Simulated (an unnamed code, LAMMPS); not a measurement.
# Which site? a vacancy of Si in amorphous 62In2O3-38SiO2 (mol %) (89 atoms): runs compared

Aim: make a vacancy of Si at several sites of amorphous 62In2O3-38SiO2 (mol %) (89 atoms), relax each, and compare their energies.

Computed with the unnamed code: Kohn-Sham DFT, LDA, PAW (set soft_2), plane waves.

In doubt: warnings of the run leave room for a lower electronic state (in some of the runs), so energies may not be the lowest and differences between runs may mislead.

### Step 1. The cell as built

The cell holds 89 atoms: 26 In, 8 Si and 55 O. Cell: a = 10.817 Å, b = 10.817 Å, c = 10.817 Å, α = 90.0°, β = 90.0°, γ = 90.0°. 89 atoms (26 Sc, 8 Si, 55 O) placed at random at 3.2 g/cm³, melted at 5000 K for 10 ps at fixed volume with the Morse and Coulomb pair potential with partial charges (Pedone, Malavasi, Menziani, Cormack and Segre, J. Phys. Chem. B 110, 11780 (2006)). Quenched from 5000 K to 300 K at 50 K/ps and fixed volume, held 10 ps at zero pressure, then minimised at fixed cell. Then Sc was replaced by In and the cell scaled by 1.031 (the potential has no terms for the new elements, so the cell is a start for a DFT relaxation).

What the set-up can't give: The quench rate of 50 K/ps is many orders above laboratory rates, so the cell is likely richer in defects and strain than a real sample. The network of bonds at the start is that of the classical potential that made the cell, and needn't be the one that DFT or experiment would give. The Brillouin zone is sampled at Γ only, in a cell whose shortest periodic width is 11 Å.

### Step 2. The reference run

The reference is a single point at the end of the relaxation.

Every defect cell starts from the geometry of this run and is relaxed in the fixed cell.

Its input, with most atom lines left out:

```yaml
crystal:
  lattice:
    - [10.8172, 0.0, 0.0]
    - [0.0, 10.8172, 0.0]
    - [0.0, 0.0, 10.8172]
  atoms:
    - { symbol: In, position: [0.65651, 0.37321, 0.30851] }
    - { symbol: In, position: [0.46189, 0.61735, 0.17433] }
    - { symbol: In, position: [0.4957, 0.11807, 0.18008] }
    - { symbol: In, position: [0.43566, 0.54092, 0.86764] }
    - { symbol: In, position: [0.25506, 0.36889, 0.68721] }
    - { symbol: In, position: [0.09254, 0.61314, 0.40123] }
    - { symbol: In, position: [0.6954, 0.40789, 0.00727] }
    [... atom lines 8 to 89 left out ...]
kpoints:
  mp_grid: { grid: [1, 1, 1] }
hamiltonian:
  xc: lda
scf:
  occupations: { method: gaussian, width: 0.025 }
output:
  forces: true
  stress: true
  populations: true
  dos:
    method: { smearing: { sigma: 0.1 } }
    de: 0.1
    projected: { site_lists: { In: [In], O: [O], Si: [Si] } }
  eigenvalues: true
  write_density: true
  write_potential: true
  volumetric_format: npy
```

```
free energy per atom   : -1992.3023 eV/atom
r.m.s. force component : 0.01029 eV/Å
pressure               : -7.359 GPa
```

Filled and empty levels are parted by 0.865 eV (at Γ alone); a local or semilocal functional tends to put such gaps too low. In a disordered cell it changes from sample to sample, and tail or defect levels can set it.

### Step 3. The runs

Each row is one run, on 4 threads of Intel Xeon 6975P-C (Granite Rapids), shared host. The free energy is the program's total, comparable only between runs with the same functional, potentials and atoms.

| run | atoms | outcome | ionic steps, all passes | free energy (eV) | time | host memory (GiB) |
| --- | --- | --- | --- | --- | --- | --- |
| Single point at the start | 89 | converged | - | -177312.290 | 8.2 s | 1.7 |
| Relaxation | 89 | converged | 12 | -177314.909 | 62 s | 1.8 |
| Single point at the relaxed geometry | 89 | converged | - | -177314.909 | 12 s | 1.8 |
| Vacancy of Si, site Si32 | 88 | converged | 16 | -176693.340 | 3.8 min | 2.1 |
| Vacancy of Si, site Si27 | 88 | converged | 48 | -176695.221 | 8.3 min | 1.9 |
| Vacancy of Si, site Si28 | 88 | converged | 45 | -176695.096 | 7.9 min | 1.9 |
| Vacancy of Si, site Si33 | 88 | converged | 33 | -176694.342 | 5.2 min | 1.8 |

Notices of the run: minimisation begun.

The surroundings of site Si27, the cheapest one, after relaxation: 13 atoms, nearest first, with positions taken from that point. Atoms keep their numbers of the cell before the removal, where the removed atom was number 27.

| atom | x | y | z | distance (Å) | bonds |
| --- | --- | --- | --- | --- | --- |
| O71 | -1.46 | 0.17 | 1.68 | 2.23 | 3 |
| O57 | -1.62 | -1.12 | -1.08 | 2.25 | 3 |
| O88 | -2.19 | 0.20 | -1.16 | 2.48 | 3 |
| O35 | 1.43 | 2.56 | -0.56 | 2.99 | 3 |
| In9 | -0.61 | 2.95 | -1.36 | 3.31 | 6 |
| O46 | 0.36 | 1.53 | -2.93 | 3.33 | 3 |
| O69 | -2.14 | 2.60 | -0.04 | 3.37 | 3 |
| O64 | 1.47 | -1.25 | -2.80 | 3.40 | 3 |
| In16 | -0.53 | -1.74 | -2.89 | 3.41 | 5 |
| In14 | -2.09 | -1.75 | 2.16 | 3.48 | 5 |
| In7 | -3.32 | 0.92 | 0.66 | 3.50 | 7 |
| O51 | 1.32 | -0.33 | 3.27 | 3.54 | 3 |
| In8 | -0.51 | 0.69 | 3.46 | 3.56 | 5 |

The column of bonds counts only the pairs O-O within 1.49 Å, O-In within 2.58 Å, O-Si within 2.08 Å; other neighbours, such as metal atoms beside each other in a compound, aren't counted, and periodic images can show an atom twice.

### Step 4. The sites compared

All these cells hold the same atoms, so their energies can be compared with no chemical potential.

| site | neighbours | mean distance (Å) | atoms within 6 Å | energy over the best site (eV) | before relaxation (eV) | gain on relaxing (eV) |
| --- | --- | --- | --- | --- | --- | --- |
| Si27 | O4 | 1.64 | 60 | 0.00 | 0.71 | 6.40 |
| Si28 | O4 | 1.64 | 58 | 0.13 | 1.08 | 6.65 |
| Si33 | O4 | 1.64 | 62 | 0.88 | 0.65 | 5.46 |
| Si32 | O4 | 1.65 | 61 | 1.88 | 0.00 | 3.81 |

Neighbours are those of the relaxed host within 2.08 Å (O-Si); other pairs aren't counted.

### Step 5. What came out

The cheapest site is Si27 (4 neighbours, O4); the dearest, Si32 (4 neighbours, O4), costs 1.9 eV more. Over 4 sites the energy rises with the mean distance to neighbours (correlation +0.71), though four sites are too few to show a cause. The chemistry differs between sites, which can decide the order more than coordination does: at Si27 an O–O bond under 1.6 Å formed; at Si28 an O–O bond under 1.6 Å formed and O moved to within 0.6 Å of the empty place; at Si33 an O–O bond under 1.6 Å formed; at Si32 an O–O bond under 1.6 Å formed. At Si27 (largest move 2.9 Å), Si28 (largest move 1.8 Å) and Si33 (largest move 2.3 Å) other atoms changed place, so the end state is more than the plain defect. Relaxation changes the order: the best site before relaxing was Si32.

**Limits.** Defects are neutral and interact with their images. The defect cells ran without spin polarisation, so cut bonds can't carry moments. In a disordered cell the relaxation can also rearrange atoms far from the site. Only 4 of the 8 Si sites were tried; unless symmetry makes the others alike to these, a cheaper one may exist. The pressure of -7.4 GPa means that a free cell would contract at this level.

The DFT runs together took 27 min of wall time.

[Logs are printed without paths, hosts, clocks, repeated set-up lines and the standing remarks that a program may print on its own settings, such as how far it seeks lower states.]

[Hosts, paths, dates, database ids (printed as entryN), source tags and the programs' standing remarks are cut or masked in the printed files.]
